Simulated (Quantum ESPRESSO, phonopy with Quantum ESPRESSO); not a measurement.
# RbCl (Pm-3m): linear response and finite displacements, part 3 of 4

Do displaced supercells give the phonons of RbCl (Pm-3m) that linear response gives?

Quantum ESPRESSO 7.5; DFT LDA, scalar-relativistic, plane waves, GBRV ultrasoft pseudopotentials.

So far, highest frequency (cm⁻¹): step 7 (dispersion) 183. The relaxed cell has a = 3.783 Å (conventional setting).

## 8. Density of states

Sums over the zone need many more wavevectors than were solved, so the interpolation is sampled on a dense mesh.

Input file matdyn.in:

```
&input
   asr = 'crystal'
   flfrc = 'x.fc'
   dos = .true.
   fldos = 'x.dos'
   nk1 = 12
   nk2 = 12
   nk3 = 12
   deltaE = 1.0
/
```

Launch:

```console
matdyn.x -in matdyn.in > matdyn.out
```

Numbers of over 12 decimals in the logs are rounded to 6 here.

What it wrote:

```text
[banner, memory and clock lines left out]
Program MATDYN v.7.5

 mass for atomic type   1 not given; uses mass from file x.fc
 mass for atomic type   2 not given; uses mass from file x.fc
 Norm of the difference between old and new effective charges:    3.972e-17

 Norm of the difference between old and new force-constants:   6.12578e-05
```

Wall time 1.3 s (1 thread of Arm Neoverse V1, shared host).

Numbers from this step:

```
share of modes beyond 3i cm⁻¹ on the dense interpolated mesh : 0
zero-point energy per atom                                   : 19.01 meV
heat capacity at 300 K                                       : 24.39 J/(mol atoms K)
vibrational entropy at 300 K                                 : 44.8 J/(mol atoms K)
```

The phonon density of states has structure finer than the step of the table below, so its rows give means over 5 cm⁻¹, whole bins alone (the curve runs from 0 to 184 cm⁻¹). Peaks (cm⁻¹: height): total 58.0: 0.0898, 79.0: 0.0679, 84.0: 0.121, 106.0: 0.0564, 147.0: 0.0916; Cl 106.0: 0.0523, 128.0: 0.0449, 133.0: 0.0428, 147.0: 0.0854; Rb 58.0: 0.0845, 84.0: 0.114.

Tetrahedra. The phonon density of states by wavenumber; means over each step; values in 1/cm⁻¹/cell:

```tsv
wavenumber (cm⁻¹)	total	Cl	Rb
5	8.5e-5	2.3e-5	5.9e-5
10	3.1e-4	9.2e-5	2.2e-4
15	9.4e-4	2.7e-4	6.7e-4
20	0.00204	5.6e-4	0.00148
25	0.00345	9.2e-4	0.00253
30	0.00560	0.00144	0.00417
35	0.00835	0.00202	0.00633
40	0.0119	0.00266	0.00928
45	0.0175	0.00348	0.0140
50	0.0257	0.00430	0.0214
55	0.0520	0.00519	0.0468
60	0.0756	0.00486	0.0708
65	0.0572	0.00418	0.0530
70	0.0541	0.00412	0.0500
75	0.0572	0.00457	0.0526
80	0.0519	0.00411	0.0478
85	0.0666	0.00489	0.0617
90	0.0522	0.00411	0.0481
95	0.0419	0.00535	0.0366
100	0.0325	0.0200	0.0125
105	0.0454	0.0404	0.00494
110	0.0465	0.0416	0.00484
115	0.0519	0.0434	0.00849
120	0.0493	0.0410	0.00832
125	0.0420	0.0358	0.00620
130	0.0409	0.0353	0.00568
135	0.0413	0.0365	0.00480
140	0.0389	0.0350	0.00387
145	0.0679	0.0636	0.00430
150	0.0647	0.0610	0.00370
155	0.0321	0.0304	0.00168
160	0.0244	0.0226	0.00176
165	0.0208	0.0187	0.00205
170	0.0129	0.0108	0.00207
175	0.00757	0.00584	0.00173
180	0.00308	0.00225	8.3e-4
```

Harmonic thermodynamic functions per atom, summed over the density of states scaled to three modes an atom; melting is ignored. Thermodynamic functions:

```tsv
T (K)	F_vib (meV/atom)	S (J/mol-atom/K)	C_V (J/mol-atom/K)
0	19.01	0	0
50	17.77	7.496	13.11
100	10.66	19.45	20.63
200	-18.32	35.03	23.73
300	-60.01	44.8	24.39
400	-110.3	51.85	24.63
500	-167	57.36	24.74
600	-228.8	61.88	24.8
700	-295	65.71	24.84
800	-364.9	69.02	24.86
900	-437.9	71.95	24.88
1000	-513.9	74.58	24.89
```

At 300 K the heat capacity has reached 98 % of the Dulong-Petit value.

## 9. Zone-centre analysis

A rigid shift of the crystal must cost nothing, but grids and finite bases break this; the acoustic sum rule is imposed before the matrix is diagonalised again. With Born charges the intensities follow, and the static dielectric tensor.

Input file dynmat.in:

```
&input
   fildyn = 'x.dyn1'
   asr = 'simple'
   fileig = 'dynmat.eig'
   lperm = .true.
/
```

Launch:

```console
dynmat.x -in dynmat.in > dynmat.out
```

What it wrote:

```text
[banner, memory and clock lines left out]
Program DYNMAT v.7.5

     Reading Dynamical Matrix from file x.dyn1
     ...Force constants read
     ...epsilon and Z* read
     A direction for q was not specified:TO-LO splitting will be absent

     Polarizability (A^3 units)
     multiply by 0.610586 for Clausius-Mossotti correction
         8.242603    0.000000    0.000000
         0.000000    8.242603    0.000000
         0.000000    0.000000    8.242603

     IR activities are in (D/A)^2/amu units

# mode   [cm-1]    [THz]      IR
    1     -0.00   -0.0000    0.0000
    2     -0.00   -0.0000    0.0000
    3      0.00    0.0000    0.0000
    4    120.57    3.6145    1.4043
    5    120.57    3.6145    1.4043
    6    120.57    3.6145    1.4043

Electronic dielectric permittivity tensor (relative, adimensional)
         2.913310    0.000000    0.000000
         0.000000    2.913310    0.000000
         0.000000    0.000000    2.913310

 ... with zone-center polar mode contributions
         6.719391    0.000000    0.000000
         0.000000    6.719391    0.000000
         0.000000    0.000000    6.719391
```

Run time: 0.45 s. Hardware: 1 thread.

Read from the output:

| Item | Value |
| --- | --- |
| highest optical zone-centre mode (no LO-TO term) | 120.6 cm⁻¹ |
| lowest optical zone-centre mode | 120.6 cm⁻¹ |
| mean static dielectric constant | 6.719 |

Unit eigenvectors of the mass-weighted matrix after the sum rule; no LO-TO term. Modes at Γ, with each element's share of the kinetic energy:

```tsv
mode	frequency (cm⁻¹)	symmetry	Rb %	Cl %
1	0.0	acoustic	71	29
2	0.0	acoustic	71	29
3	0.0	acoustic	71	29
4	120.6	T1u	29	71
5	120.6	T1u	29	71
6	120.6	T1u	29	71
```

Displacements in mode 6 (120.6 cm⁻¹), the largest set to 1:
```
Rb1  0.00  0.00 -0.41
Cl2  0.00  0.00  1.00
```

Degenerate modes summed, no LO-TO term. Lines of the infrared spectrum (strongest = 100):

```tsv
position (cm⁻¹)	lines merged	label	IR intensity, relative
121	3	T1u	100
```

Static dielectric tensor (ions relaxed, fixed cell):

```
6.72 0.00 0.00
0.00 6.72 0.00
0.00 0.00 6.72
```

The rule moves no optical mode by more than 0.2 cm⁻¹.

## 10. Sum rules set otherwise: a sum rule for molecules or wires on a crystal

This rule also removes rotations, which suits wires and not a crystal; it is tried to see the harm.

Input file dynmat.in:

```
&input
   fildyn = 'x.dyn1'
   asr = 'one-dim'
   fileig = 'dynmat.eig'
   lperm = .true.
/
```

Launch:

```console
dynmat.x -in dynmat.in > dynmat.out
```

What it wrote:

```text
[banner, memory and clock lines left out]
Program DYNMAT v.7.5

     Reading Dynamical Matrix from file x.dyn1
     ...Force constants read
     ...epsilon and Z* read
asr rotation axis in 1D system=    3
     Acoustic Sum Rule: || Z*(ASR) - Z*(orig)|| =    1.746554E+00
     Acoustic Sum Rule: ||dyn(ASR) - dyn(orig)||=    5.503670E-02
     A direction for q was not specified:TO-LO splitting will be absent

     Polarizability (A^3 units)
     multiply by 0.610586 for Clausius-Mossotti correction
         8.242603    0.000000    0.000000
         0.000000    8.242603    0.000000
         0.000000    0.000000    8.242603

     IR activities are in (D/A)^2/amu units

# mode   [cm-1]    [THz]      IR
    1     -0.00   -0.0000    0.0000
    2     -0.00   -0.0000    0.0000
    3      0.00    0.0000    0.0000
    4      0.00    0.0000    0.0000
    5    120.46    3.6112    1.4043
    6    120.46    3.6112    1.4043

Electronic dielectric permittivity tensor (relative, adimensional)
         2.913310    0.000000    0.000000
         0.000000    2.913310    0.000000
         0.000000    0.000000    2.913310

 ... with zone-center polar mode contributions
         4.819802    1.906492    0.000000
         1.906492    4.819802    0.000000
         0.000000    0.000000    6.726294
```

Wall time 0.45 s (1 thread).

The program raised no error, yet the settings are not those of a careful run.

The fault: a sum rule for molecules or wires on a crystal; 1 optical mode is projected out to zero frequency, as if it were a rotation, and the static dielectric tensor is spoilt.

For a crystal the rule has to be 'simple' or 'crystal'.

Zone-centre frequencies as printed; negative means imaginary. Modes:

```tsv
mode	frequency (cm⁻¹)
1	0
2	0
3	0
4	0
5	120.5
6	120.5
```

## 11. Modes along a direction of q (1 0 0)

A longitudinal polar mode sets up a macroscopic field that stiffens it; the term hangs on the direction from which q goes to zero.

Input file dynmat.in:

```
&input
   fildyn = 'x.dyn1'
   asr = 'simple'
   fileig = 'dynmat.eig'
   q(1) = 1.0
   q(2) = 0.0
   q(3) = 0.0
/
```

Launch:

```console
dynmat.x -in dynmat.in > dynmat.out
```

What it wrote:

```text
[banner, memory and clock lines left out]
Program DYNMAT v.7.5

     Reading Dynamical Matrix from file x.dyn1
     ...Force constants read
     ...epsilon and Z* read

     Polarizability (A^3 units)
     multiply by 0.610586 for Clausius-Mossotti correction
         8.242603    0.000000    0.000000
         0.000000    8.242603    0.000000
         0.000000    0.000000    8.242603

     IR activities are in (D/A)^2/amu units

# mode   [cm-1]    [THz]      IR
    1     -0.00   -0.0000    0.0000
    2     -0.00   -0.0000    0.0000
    3      0.00    0.0000    0.0000
    4    120.57    3.6145    1.4043
    5    120.57    3.6145    1.4043
    6    183.11    5.4894    1.4043
```

Elapsed: 0.45 s, on 1 thread.

Numbers from this step:

| Quantity | Value |
| --- | --- |
| highest mode moved by the LO-TO term | 183.1 cm⁻¹ |

Zone-centre frequencies as printed; negative means imaginary. Modes:

```tsv
mode	frequency (cm⁻¹)
1	0
2	0
3	0
4	120.6
5	120.6
6	183.1
```

The field moves one mode, from 121 to 183 cm⁻¹; the others stay.

## 12. The dispersion under another sum rule (asr all)

The sum rule corrects the force constants themselves, so it can shift branches at any wavevector, low ones most.

Input file matdyn.in:

```
&input
   asr = 'all'
   flfrc = 'x.fc'
   flfrq = 'x.freq'
   flvec = 'x.modes'
   q_in_band_form = .true.
   q_in_cryst_coord = .true.
/
8
  0.0000000   0.0000000   0.0000000   8  ! GAMMA
  0.0000000   0.5000000   0.0000000   8  ! X
  0.5000000   0.5000000   0.0000000   8  ! M
  0.0000000   0.0000000   0.0000000   8  ! GAMMA
  0.5000000   0.5000000   0.5000000   8  ! R
  0.0000000   0.5000000   0.0000000   1  ! X
  0.5000000   0.5000000   0.5000000   8  ! R
  0.5000000   0.5000000   0.0000000   1  ! M
```

Launch:

```console
matdyn.x -in matdyn.in > matdyn.out
```

What it wrote:

```text
[banner, memory and clock lines left out]
Program MATDYN v.7.5

 mass for atomic type   1 not given; uses mass from file x.fc
 mass for atomic type   2 not given; uses mass from file x.fc

     WARNING: To use asr = 'all' for infrared-active solids, i.e., solids with nonzero
     Born effective charge, one must set read_lr = .true. in the matdyn.x input. Also,
     the flfrc file must have been constructed with write_lr = .true. in the q2r.x input.
     If the system is infrared inactive and you have nonzero Born effective charge due to
     numerical noise, you can ignore this warning.

 Norm of the difference between old and new effective charges:    3.972e-17

 Huang before:    1   1   1   2,   residual stress:   0.000000
 Huang before:    1   1   1   3,   residual stress:   0.000000
 Huang before:    1   1   2   2,   residual stress:   0.000000
 Huang before:    1   1   2   3,   residual stress:  -0.000000
 Huang before:    1   1   3   3,   residual stress:   0.000000
 Huang before:    1   2   1   3,   residual stress:   0.000000
 Huang before:    1   2   2   2,   residual stress:  -0.000000
 Huang before:    1   2   2   3,   residual stress:   0.000000
 Huang before:    1   2   3   3,   residual stress:   0.000000
 Huang before:    1   3   2   2,   residual stress:   0.000000
 Huang before:    1   3   2   3,   residual stress:   0.000000
 Huang before:    1   3   3   3,   residual stress:   0.000000
 Huang before:    2   2   2   3,   residual stress:   0.000000
 Huang before:    2   2   3   3,   residual stress:   0.000000
 Huang before:    2   3   3   3,   residual stress:  -0.000000

 Norm of the difference between old and new force-constants:   6.12578e-05

   You are using asr="all", please consider citing C. Lin, S. Ponc\'e and N. Marzari, npj Comput Mater 8, 236 (2022).
```

Run time: 0.5 s. Hardware: 1 thread.

At the labelled points the branches move by no more than 0.1 cm⁻¹. The log warns that this rule wants the long-range part of the force constants stored apart (write_lr, read_lr) in a polar crystal, which was not done.

## 13. A changed mass

Force constants don't depend on the masses, so an isotope effect costs no new response.

Input file matdyn.in:

```
&input
   asr = 'crystal'
   flfrc = 'x.fc'
   flfrq = 'x.freq'
   flvec = 'x.modes'
   q_in_band_form = .true.
   q_in_cryst_coord = .true.
   amass(1) = 85.468
   amass(2) = 70.9
/
8
  0.0000000   0.0000000   0.0000000   8  ! GAMMA
  0.0000000   0.5000000   0.0000000   8  ! X
  0.5000000   0.5000000   0.0000000   8  ! M
  0.0000000   0.0000000   0.0000000   8  ! GAMMA
  0.5000000   0.5000000   0.5000000   8  ! R
  0.0000000   0.5000000   0.0000000   1  ! X
  0.5000000   0.5000000   0.5000000   8  ! R
  0.5000000   0.5000000   0.0000000   1  ! M
```

Launch:

```console
matdyn.x -in matdyn.in > matdyn.out
```

What it wrote:

```text
[banner, memory and clock lines left out]
Program MATDYN v.7.5

 Norm of the difference between old and new effective charges:    3.972e-17

 Norm of the difference between old and new force-constants:   6.12578e-05
```

Elapsed: 0.5 s, on 1 thread.

Matdyn.x, sum rule crystal. Phonon branches along the path, in cm⁻¹:

```tsv
point	branch 1	branch 2	branch 3	branch 4	branch 5	branch 6
Γ	0	0	0	97	97	147
halfway	35	35	67	90	90	141
X	60	60	74	74	113	119
halfway	58	71	73	82	108	112
M	56	68	73	73	114	114
halfway	44	52	83	83	107	118
Γ	0	0	0	97	97	147
halfway	59	59	89	99	99	104
R	86	86	86	102	102	102
halfway	71	73	79	86	105	109
X	60	60	74	74	113	119
jump to R	86	86	86	102	102	102
halfway	73	78	78	87	110	110
M	56	68	73	73	114	114
```

The phonon branches as a text plot (rows in cm⁻¹):

```
    144 |***                    *****
    138 |   **                 *
    132 |     *               *      *
    126 |      *
    120 |       **          **        **                **
    113 |       ***********                          *****    ***
    107 |      *   **     ****             ***   *******   ***
    101 |                     **     ************         *
     95 |***  *            *   ******            *         **
     89 |   *             *   *         **    **  **         *
     83 |    **    **       **            ****  **  **    *** *
     77 |      ****  ** ** *          **   **    *********  ****
     71 |         *********               *         **       *  *
     64 |   *    **       *   *                       ***     *
     58 |      *********** *            **               *     **
     52 |  *  *           ****       *
     46 |    *              ** *      **
     40 |                     *
     34 | * *                 *      *
     28 |  *                   *   **
     21 |                       **
     15 |**                     ** **
      9 |*
      3 |                         *
         Γ      X      M          Γ            R        X|R     M
```

The top of the path falls from 183 to 147 cm⁻¹, a ratio of 0.80; a mode of that atom alone would give 0.71.

## 14. Forces on displaced supercells

Forces on all atoms of a supercell with one atom moved give a row of the force constants; symmetry keeps the number of cells small.

phonopy's generate_displacements, with the cell and distance of the script printed below, gave the displaced supercells; each was written as a pw.x input.

Input file disp-001.in:

```
&control
   calculation = 'scf'
   prefix = 'x'
   outdir = './tmp'
   pseudo_dir = './pseudo'
   tprnfor = .true.
/
&system
   ibrav = 0
   nat = 16
   ntyp = 2
   ecutwfc = 40.0
   ecutrho = 240.0
   occupations = 'fixed'
   nbnd = 66
/
&electrons
   conv_thr = 1.0d-10
   mixing_beta = 0.7
   electron_maxstep = 100
/
ATOMIC_SPECIES
 Rb     85.4678  Rb.upf
 Cl     35.4500  Cl.upf
CELL_PARAMETERS angstrom
     7.565883826    0.000000000    0.000000000
     0.000000000    7.565883826    0.000000000
     0.000000000    0.000000000    7.565883826
ATOMIC_POSITIONS crystal
 Rb     0.002643445   0.000000000   0.000000000
 Rb     0.500000000   0.000000000   0.000000000
 Rb     0.000000000   0.500000000   0.000000000
 Rb     0.500000000   0.500000000   0.000000000
 Rb     0.000000000   0.000000000   0.500000000
 Rb     0.500000000   0.000000000   0.500000000
 Rb     0.000000000   0.500000000   0.500000000
 Rb     0.500000000   0.500000000   0.500000000
 Cl     0.250000000   0.250000000   0.250000000
 Cl     0.750000000   0.250000000   0.250000000
 Cl     0.250000000   0.750000000   0.250000000
 Cl     0.750000000   0.750000000   0.250000000
 Cl     0.250000000   0.250000000   0.750000000
 Cl     0.750000000   0.250000000   0.750000000
 Cl     0.250000000   0.750000000   0.750000000
 Cl     0.750000000   0.750000000   0.750000000
K_POINTS automatic
 3 3 3 0 0 0
```

Launch:

```console
OMP_NUM_THREADS=1 pw.x -in disp-001.in > disp-001.out
```

What it wrote:

```text
[banners, grids, parts of the stress and lines that vanish by symmetry left out]
[banner, memory and clock lines left out]
Program PWSCF v.7.5

[...]
kinetic-energy cutoff     =      40.0000  Ry
     charge density cutoff     =     240.0000  Ry
     scf convergence threshold =      1.0E-10
[...]
Exchange-correlation=  SLA  PZ   NOGX NOGC
                           (   1   1   0   0   0   0   0)
[...]
8 Sym. Ops. (no inversion) found
[...]
number of k points=     6
[...]
c_bands:  1 eigenvalues not converged
     c_bands:  1 eigenvalues not converged
[...]
End of self-consistent calculation
[...]
highest occupied, lowest unoccupied level (ev):     3.4773    8.5856
!    total energy              =    -694.72124456 Ry
[...]
convergence has been achieved in  10 iterations
[...]
atom    1 type  1   force =    -0.00157384    0.00000000    0.00000000
     atom    2 type  1   force =     0.00067478    0.00000000    0.00000000
     atom    3 type  1   force =    -0.00019969    0.00000000    0.00000000
     atom    4 type  1   force =     0.00012820    0.00000000    0.00000000
     atom    5 type  1   force =    -0.00019969    0.00000000    0.00000000
     atom    6 type  1   force =     0.00012820    0.00000000    0.00000000
     atom    7 type  1   force =    -0.00011810    0.00000000    0.00000000
     atom    8 type  1   force =     0.00011795    0.00000000    0.00000000
     atom    9 type  2   force =     0.00013411    0.00010813    0.00010813
     atom   10 type  2   force =     0.00012644   -0.00009975   -0.00009975
     atom   11 type  2   force =     0.00013411   -0.00010813    0.00010813
     atom   12 type  2   force =     0.00012644    0.00009975   -0.00009975
     atom   13 type  2   force =     0.00013411    0.00010813   -0.00010813
     atom   14 type  2   force =     0.00012644   -0.00009975    0.00009975
     atom   15 type  2   force =     0.00013411   -0.00010813   -0.00010813
     atom   16 type  2   force =     0.00012644    0.00009975    0.00009975
     Total force =     0.001839     Total SCF correction =     0.000003

     XML data file, charge density, pseudopotentials, collected wavefunctions
```

It took 3.1 min on 1 thread.

This step gave:

```yaml
gap_on_the_k_mesh: 5.108 eV
```

## 15. Displaced cells

disp-002.in, as its differences from disp-001.in of step 14:

```diff
@@ -29,3 +29,3 @@
 ATOMIC_POSITIONS crystal
- Rb     0.002643445   0.000000000   0.000000000
+ Rb     0.000000000   0.000000000   0.000000000
  Rb     0.500000000   0.000000000   0.000000000
@@ -37,3 +37,3 @@
  Rb     0.500000000   0.500000000   0.500000000
- Cl     0.250000000   0.250000000   0.250000000
+ Cl     0.252643445   0.250000000   0.250000000
  Cl     0.750000000   0.250000000   0.250000000
```

Launch:

```console
OMP_NUM_THREADS=1 pw.x -in disp-002.in > disp-002.out
```

What it wrote:

```text
[banners, grids, parts of the stress and lines that vanish by symmetry left out]
[banner, memory and clock lines left out]
Program PWSCF v.7.5

[...]
kinetic-energy cutoff     =      40.0000  Ry
     charge density cutoff     =     240.0000  Ry
     scf convergence threshold =      1.0E-10
[...]
Exchange-correlation=  SLA  PZ   NOGX NOGC
                           (   1   1   0   0   0   0   0)
[...]
8 Sym. Ops. (no inversion) found ( 6 have fractional translation)
[...]
number of k points=     6
[...]
c_bands:  1 eigenvalues not converged
[...]
End of self-consistent calculation
[...]
highest occupied, lowest unoccupied level (ev):     3.4771    8.5856
!    total energy              =    -694.72124822 Ry
[...]
convergence has been achieved in  10 iterations
[...]
atom    1 type  1   force =     0.00012631    0.00009950    0.00009950
     atom    2 type  1   force =     0.00013423   -0.00010868   -0.00010868
     atom    3 type  1   force =     0.00012631   -0.00009950    0.00009950
     atom    4 type  1   force =     0.00013423    0.00010868   -0.00010868
     atom    5 type  1   force =     0.00012631    0.00009950   -0.00009950
     atom    6 type  1   force =     0.00013423   -0.00010868    0.00010868
     atom    7 type  1   force =     0.00012631   -0.00009950   -0.00009950
     atom    8 type  1   force =     0.00013423    0.00010868    0.00010868
     atom    9 type  2   force =    -0.00166421    0.00000000    0.00000000
     atom   10 type  2   force =     0.00061010    0.00000000    0.00000000
     atom   11 type  2   force =    -0.00010605    0.00000000    0.00000000
     atom   12 type  2   force =     0.00007900    0.00000000    0.00000000
     atom   13 type  2   force =    -0.00010605    0.00000000    0.00000000
     atom   14 type  2   force =     0.00007900    0.00000000    0.00000000
     atom   15 type  2   force =    -0.00007615    0.00000000    0.00000000
     atom   16 type  2   force =     0.00014221    0.00000000    0.00000000
     Total force =     0.001874     Total SCF correction =     0.000025

     XML data file, charge density, pseudopotentials, collected wavefunctions
```

The job ended after 3.1 min (1 thread).

[end of part 3 of 4]

[Host names and launcher messages were left out of these logs when they were recorded.]

[Logs are printed without paths, hosts, clocks, repeated set-up lines and the standing remarks that a program may print on its own settings, such as how far it seeks lower states.]

[Hosts, paths, dates, database ids (printed as entryN), source tags and the programs' standing remarks are cut or masked in the printed files.]
